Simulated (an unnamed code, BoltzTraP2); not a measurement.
**How the level of theory moves the band edges of CdSe (Cadmoselite)**

Wanted: gap, extrema and masses of CdSe (Cadmoselite) under several levels of theory at one cell.

Method: DFT PBEsol, scalar-relativistic, plane waves, PAW, in the first sound run; inputs show where later runs differ, in the unnamed code.

This is a report of a sequence of runs, with most program output left out.

The database entry behind the starting cell differs from later determinations by our own check (inner coordinate of an old entry), so it need not match the best structure at ambient conditions.

**1. The structure**

The structure is hexagonal, space group P6_3mc (No. 186). The conventional cell has a = 4.300 Å, b = 4.300 Å, c = 7.020 Å, α = 90.00°, β = 90.00°, γ = 120.00°. Cd has 4 Se at 2.61 to 2.70 Å nearest. Nearest to Se lie 4 Cd at 2.61 to 2.70 Å. Farther neighbours and most contacts between anions are not listed.

**2. The cell as tabulated**

The cell keeps its given size, so that the results do not carry the functional's error in volume. The ions relax in it.

Input file input.yaml:

```yaml
crystal:
  lattice:
    - [4.3, 0.0, 0.0]
    - [-2.15, 3.723909, 0.0]
    - [0.0, 0.0, 7.02]
  atoms:
    - { symbol: Cd, position: [0.333333, 0.666667, 0.0] }
    - { symbol: Cd, position: [0.666667, 0.333333, 0.5] }
    - { symbol: Se, position: [0.333333, 0.666667, 0.385] }
    - { symbol: Se, position: [0.666667, 0.333333, 0.885] }
kpoints:
  mp_grid: { grid: [9, 9, 6] }
hamiltonian:
  xc: pbesol
scf:
  occupations: { method: gaussian, width: 0.02 }
output:
  forces: true
  stress: true
  eigenvalues: true
  populations: true
  write_density: true
  write_potential: true
  elf: true
  volumetric_format: npy
relax:
  adjacent_minimum: "off"
  f_tol: 0.001
  max_steps: 60
```

On the command line:

```bash
$ dft run input.yaml --threads 4 --pin off --max-ram 9216MiB --backend cpu --events-out ev --progress --plain --runs-dir out
```

The job ended after 23 s (4 threads of Arm Neoverse V2, shared host; peak memory 0.54 GiB).

The steps of the relaxation:

| step | energy less that of the first step (eV) | largest force component (eV/Å) |
| --- | --- | --- |
| 1 | 0.0000 | 0.2643 |
| 2 | -0.0182 | 0.0071 |
| 3 | -0.0182 | 0.0069 |
| 4 | -0.0182 | 0.0004 |
| 5 | -0.0182 | 0.0004 |

Forces are held to the 12 operations that the run works with; a distortion that breaks them can't arise in this run.

The atoms that moved most (Å):

| atom | dx | dy | dz | length |
| --- | --- | --- | --- | --- |
| Se3 | 0.000 | 0.000 | -0.033 | 0.033 |
| Cd2 | 0.000 | 0.000 | 0.033 | 0.033 |
| Cd1 | 0.000 | 0.000 | 0.033 | 0.033 |
| Se4 | 0.000 | 0.000 | -0.033 | 0.033 |

The relaxed structure:

```xyz
4
Lattice="4.3000 0.0000 0.0000 -2.1500 3.7239 0.0000 0.0000 0.0000 7.0200" Properties=species:S:1:pos:R:3 pbc="T T T"
Cd    0.0000    2.4826    0.0329
Cd    2.1500    1.2413    3.5429
Se    0.0000    2.4826    2.6698
Se    2.1500    1.2413    6.1798
```

This step gave:

- free energy: -27218.8165 eV
- pressure: 0.05674 GPa
- energy per atom: -6804.7041 eV
- volume per atom: 28.10 Å³
- VBM k: 0, 0, 0
- CBM k: 0, 0, 0
- gap on the ground-state mesh: 0.5405 eV
- direct gap on the ground-state mesh: 0.5405 eV

The relaxation ends 4.6 meV an atom lower, with a largest force component of 4.3e-4 eV/Å.

**3. Curvature at the band edges**

Central differences along 13 directions give the curvature at each extremum. Two step lengths are used, which the caption names.

Input file input.yaml:

```yaml
crystal:
  lattice:
    - [4.2999998636, 0.0, 0.0]
    - [-2.1499999318, 3.7239091181, 0.0]
    - [0.0, 0.0, 7.02]
  atoms:
    - { symbol: Cd, position: [0.3333333333, 0.6666666667, 0.0046827954] }
    - { symbol: Cd, position: [0.6666666667, 0.3333333333, 0.5046827954] }
    - { symbol: Se, position: [0.3333333333, 0.6666666667, 0.3803172046] }
    - { symbol: Se, position: [0.6666666667, 0.3333333333, 0.8803172046] }
kpoints:
  mp_grid: { grid: [9, 9, 6] }
hamiltonian:
  xc: pbesol
scf:
  occupations: { method: gaussian, width: 0.01 }
  n_extra_bands: 10
output:
  eigenvalues: true
  eigenstates:
    kpoints:
      - [0.0, 0.0, 0.0]
      - [0.00547493, -0.002737465, 0.0]
      - [0.0, 0.004741428, 0.0]
      - [0.0, 0.0, 0.008938142]
      - [0.00387136, 0.001417016, 0.0]
      - [0.00387136, -0.005288376, 0.0]
      - [0.00387136, -0.00193568, 0.006320221]
      - [0.00387136, -0.00193568, -0.006320221]
      [... 98 more points cut here ...]
checkpoint:
  read: start.run
  write: ck
  compress: false
  write_wavefunctions: false
  write_every: 100000
```

It took 13 s on 4 threads; peak memory 0.57 GiB; 53 s of CPU time.

Numbers from this step:

```
free energy                     : -27218.8166 eV
gap                             : 0.5405 eV
least direct gap at the extrema : 0.5405 eV
```

Principal masses from central differences at 0.008 and 0.03 1/Å; none where several bands meet, where no mass tensor could be fitted or where the gap at the point is too small for a parabola. Band extrema:

| band | point | k1 | k2 | k3 | valleys in the zone | degeneracy | E - E_VBM (eV) | direct gap there (eV) | m1 (m_e) | m2 (m_e) | m3 (m_e) | DOS mass of one valley (m_e) | conductivity mass (m_e) | non-parabolicity (1/eV) |
| --- | --- | --- | --- | --- | --- | --- | --- | --- | --- | --- | --- | --- | --- | --- |
| conduction | Γ | 0 | 0 | 0 | 1 | 1 | 0.5405 | 0.5405 | 0.0535 | 0.0552 | 0.0552 | 0.0546 | 0.0546 | 1.7 |
| valence | Γ | 0 | 0 | 0 | 1 | 2 | 0 | 0.5405 | - | - | - | - | - | - |

The refined gap is 0.540 eV, within a few meV of the value on the ground-state mesh.

**4. Ground state, LDA**

This step: DFT LDA, scalar-relativistic, plane waves, PAW (unnamed code).

input.yaml, the sections that differ from step 3:

```yaml
hamiltonian:
  xc: lda
scf:
  occupations: { method: gaussian, width: 0.01 }
output:
  forces: true
  stress: true
  eigenvalues: true
  populations: true
  write_density: true
  write_potential: true
  elf: true
  volumetric_format: npy
# crystal, kpoints: as in step 3
# checkpoint: removed
```

Elapsed: 6.5 s, on 4 threads; peak memory 0.5 GiB; 25 s of CPU time.

This step gave:

| Property | Result |
| --- | --- |
| free energy | -27004.4452 eV |
| pressure | -1.900 GPa |
| energy per atom | -6751.1113 eV |
| gap on the ground-state mesh | 0.3880 eV |
| direct gap on the ground-state mesh | 0.3880 eV |

For the gap on the ground-state mesh, step 3 gave 0.541 eV; this run, with LDA and other band count, gives 0.388 eV.

**5. Effective masses, LDA**

The geometry of step 3 again, with the functional changed.

input.yaml, the sections that differ from step 4:

```yaml
scf:
  occupations: { method: gaussian, width: 0.01 }
  n_extra_bands: 10
output:
  eigenvalues: true
  eigenstates:
    kpoints:
      - [0.0, 0.0, 0.0]
      - [0.00547493, -0.002737465, 0.0]
      - [0.0, 0.004741428, 0.0]
      - [0.0, 0.0, 0.008938142]
      - [0.00387136, 0.001417016, 0.0]
      - [0.00387136, -0.005288376, 0.0]
      - [0.00387136, -0.00193568, 0.006320221]
      - [0.00387136, -0.00193568, -0.006320221]
      [... 98 more points cut here ...]
checkpoint:
  read: start.run
  write: ck
  compress: false
  write_wavefunctions: false
  write_every: 100000
# crystal, kpoints, hamiltonian: as in step 4
```

Total energies of two functionals don't compare.

The job ended after 13 s (4 threads; peak memory 0.57 GiB).

Numbers from this step:

| Quantity | Value |
| --- | --- |
| gap | 0.388 eV |
| least direct gap at the extrema | 0.388 eV |

Principal masses from central differences at 0.008 and 0.03 1/Å; none where several bands meet, where no mass tensor could be fitted or where the gap at the point is too small for a parabola. Band extrema:

| band | point | k1 | k2 | k3 | valleys in the zone | degeneracy | E - E_VBM (eV) | direct gap there (eV) | m1 (m_e) | m2 (m_e) | m3 (m_e) | DOS mass of one valley (m_e) | conductivity mass (m_e) | non-parabolicity (1/eV) |
| --- | --- | --- | --- | --- | --- | --- | --- | --- | --- | --- | --- | --- | --- | --- |
| conduction | Γ | 0 | 0 | 0 | 1 | 1 | 0.388 | 0.388 | 0.0408 | 0.0408 | 0.041 | 0.0409 | 0.0409 | 2.2 |
| valence | Γ | 0 | 0 | 0 | 1 | 2 | 0 | 0.388 | - | - | - | - | - | - |

The gap goes from 0.54 eV at the first level to 0.39 eV.

**6. Ground state, PBE**

The same cell under PBE, so that only the level of theory changes.

This step: DFT PBE, scalar-relativistic, plane waves, PAW (unnamed code).

input.yaml, the sections that differ from step 5:

```yaml
hamiltonian:
  xc: pbe
scf:
  occupations: { method: gaussian, width: 0.01 }
output:
  forces: true
  stress: true
  eigenvalues: true
  populations: true
  write_density: true
  write_potential: true
  elf: true
  volumetric_format: npy
# crystal, kpoints: as in step 5
# checkpoint: removed
```

It took 6.2 s on 4 threads; peak memory 0.51 GiB.

This step gave:

```
free energy                         : -27449.5322 eV
pressure                            : 2.913 GPa
energy per atom                     : -6862.3831 eV
gap on the ground-state mesh        : 0.6679 eV
direct gap on the ground-state mesh : 0.6679 eV
```

Against step 4 (now PBE), the gap on the ground-state mesh goes from 0.388 to 0.668 eV.

**7. Effective masses, PBE**

Against step 5, at the same geometry, the functional changes.

input.yaml, the sections that differ from step 6:

```yaml
scf:
  occupations: { method: gaussian, width: 0.01 }
  n_extra_bands: 10
output:
  eigenvalues: true
  eigenstates:
    kpoints:
      - [0.0, 0.0, 0.0]
      - [0.00547493, -0.002737465, 0.0]
      - [0.0, 0.004741428, 0.0]
      - [0.0, 0.0, 0.008938142]
      - [0.00387136, 0.001417016, 0.0]
      - [0.00387136, -0.005288376, 0.0]
      - [0.00387136, -0.00193568, 0.006320221]
      - [0.00387136, -0.00193568, -0.006320221]
      [... 98 more points cut here ...]
checkpoint:
  read: start.run
  write: ck
  compress: false
  write_wavefunctions: false
  write_every: 100000
# crystal, kpoints, hamiltonian: as in step 6
```

Run time: 13 s. Hardware: 4 threads; peak memory 0.57 GiB; 53 s of CPU time.

This step gave:

| Item | Value |
| --- | --- |
| gap | 0.6679 eV |
| least direct gap at the extrema | 0.6679 eV |

Principal masses from central differences at 0.008 and 0.03 1/Å; none where several bands meet, where no mass tensor could be fitted or where the gap at the point is too small for a parabola. Band extrema:

| band | point | k1 | k2 | k3 | valleys in the zone | degeneracy | E - E_VBM (eV) | direct gap there (eV) | m1 (m_e) | m2 (m_e) | m3 (m_e) | DOS mass of one valley (m_e) | conductivity mass (m_e) | non-parabolicity (1/eV) |
| --- | --- | --- | --- | --- | --- | --- | --- | --- | --- | --- | --- | --- | --- | --- |
| conduction | Γ | 0 | 0 | 0 | 1 | 1 | 0.6679 | 0.6679 | 0.0639 | 0.067 | 0.067 | 0.066 | 0.0659 | 1.4 |
| valence | Γ | 0 | 0 | 0 | 1 | 2 | 0 | 0.6679 | - | - | - | - | - | - |

The gap goes from 0.54 eV at the first level to 0.67 eV.

**8. Ground state, r2SCAN**

The same cell under r2SCAN, with the cutoff that its files recommend.

This step: DFT r2SCAN, scalar-relativistic, plane waves, PAW (unnamed code).

input.yaml, the sections that differ from step 7:

```yaml
hamiltonian:
  xc: r2scan
scf:
  occupations: { method: gaussian, width: 0.01 }
output:
  forces: true
  stress: true
  eigenvalues: true
  populations: true
# crystal, kpoints: as in step 7
# checkpoint: removed
```

Elapsed: 13 s, on 4 threads; peak memory 0.71 GiB; 51 s of CPU time.

Numbers from this step:

```yaml
free_energy: -27495.6603 eV
pressure: 1.462 GPa
energy_per_atom: -6873.9151 eV
gap_on_the_ground_state_mesh: 1.167 eV
direct_gap_on_the_ground_state_mesh: 1.167 eV
```

Between step 4 and this run (r2SCAN and cutoff 500 eV) the value for the gap on the ground-state mesh moves from 0.388 eV to 1.17 eV.

**9. Effective masses, r2SCAN**

Against step 7, at the same geometry, the functional and the cutoff change.

input.yaml, the sections that differ from step 8:

```yaml
scf:
  occupations: { method: gaussian, width: 0.01 }
  n_extra_bands: 10
output:
  eigenvalues: true
  eigenstates:
    kpoints:
      - [0.0, 0.0, 0.0]
      - [0.00547493, -0.002737465, 0.0]
      - [0.0, 0.004741428, 0.0]
      - [0.0, 0.0, 0.008938142]
      - [0.00387136, 0.001417016, 0.0]
      - [0.00387136, -0.005288376, 0.0]
      - [0.00387136, -0.00193568, 0.006320221]
      - [0.00387136, -0.00193568, -0.006320221]
      [... 98 more points cut here ...]
checkpoint:
  read: start.run
  write: ck
  compress: false
  write_wavefunctions: false
  write_every: 100000
# crystal, kpoints, hamiltonian: as in step 8
```

The cutoff isn't typed and follows the default for these files.

The job ended after 24 s (4 threads; peak memory 0.8 GiB; 95 s of CPU time).

Numbers from this step:

```
gap                             : 1.167 eV
least direct gap at the extrema : 1.167 eV
```

Principal masses from central differences at 0.008 and 0.03 1/Å; none where several bands meet, where no mass tensor could be fitted or where the gap at the point is too small for a parabola. Band extrema:

| band | point | k1 | k2 | k3 | valleys in the zone | degeneracy | E - E_VBM (eV) | direct gap there (eV) | m1 (m_e) | m2 (m_e) | m3 (m_e) | DOS mass of one valley (m_e) | conductivity mass (m_e) | non-parabolicity (1/eV) |
| --- | --- | --- | --- | --- | --- | --- | --- | --- | --- | --- | --- | --- | --- | --- |
| conduction | Γ | 0 | 0 | 0 | 1 | 1 | 1.167 | 1.167 | 0.0955 | 0.103 | 0.103 | 0.1 | 0.1 | 0.81 |
| valence | Γ | 0 | 0 | 0 | 1 | 2 | 0 | 1.167 | - | - | - | - | - | - |

The gap goes from 0.54 eV at the first level to 1.17 eV.

**10. Ground state, PBEsol with spin–orbit coupling**

This step: DFT PBEsol, spin-orbit coupling, plane waves, PAW (unnamed code).

input.yaml, the sections that differ from step 9:

```yaml
hamiltonian:
  xc: pbesol
  pseudopotentials: { kind: paw_fr }
scf:
  occupations: { method: gaussian, width: 0.01 }
output:
  forces: true
  stress: true
  eigenvalues: true
  populations: true
magnetization:
  noncollinear: true
  spin_orbit: true
# crystal, kpoints: as in step 9
# checkpoint: removed
```

It took 37 s on 4 threads; peak memory 1.4 GiB.

Numbers from this step:

* free energy: -27224.4166 eV
* pressure: 0.01727 GPa
* energy per atom: -6806.1041 eV
* gap on the ground-state mesh: 0.4223 eV
* direct gap on the ground-state mesh: 0.4223 eV

Between step 4 and this run (PBEsol spin-orbit) the value for the gap on the ground-state mesh moves from 0.388 eV to 0.422 eV.

**11. Curvature at the band edges, PBEsol with spin–orbit coupling**

input.yaml, the sections that differ from step 10:

```yaml
scf:
  occupations: { method: gaussian, width: 0.01 }
  n_extra_bands: 20
output:
  eigenvalues: true
  eigenstates:
    kpoints:
      - [0.0, 0.0, 0.0]
      - [0.00547493, -0.002737465, 0.0]
      - [0.0, 0.004741428, 0.0]
      - [0.0, 0.0, 0.008938142]
      - [0.00387136, 0.001417016, 0.0]
      - [0.00387136, -0.005288376, 0.0]
      - [0.00387136, -0.00193568, 0.006320221]
      - [0.00387136, -0.00193568, -0.006320221]
      [... 98 more points cut here ...]
checkpoint:
  read: start.run
  write: ck
  compress: false
  write_wavefunctions: false
  write_every: 100000
# crystal, kpoints, hamiltonian, magnetization: as in step 10
```

Wall time 1.7 min (4 threads); peak memory 1.5 GiB.

This step gave:

```
energy per atom                 : -6806.1042 eV
gap                             : 0.4223 eV
valence splittings              : 0.0325, 0.3856 eV below the top, at the valence-band maximum
least direct gap at the extrema : 0.4223 eV
```

[end of part 1 of 2]

[Launcher and loader lines and one remark on files are left out of these logs.]

[Logs are printed without paths, hosts, clocks, repeated set-up lines and the standing remarks that a program may print on its own settings, such as how far it seeks lower states.]

[Hosts, paths, dates, database ids (printed as entryN), source tags and the programs' standing remarks are cut or masked in the printed files.]
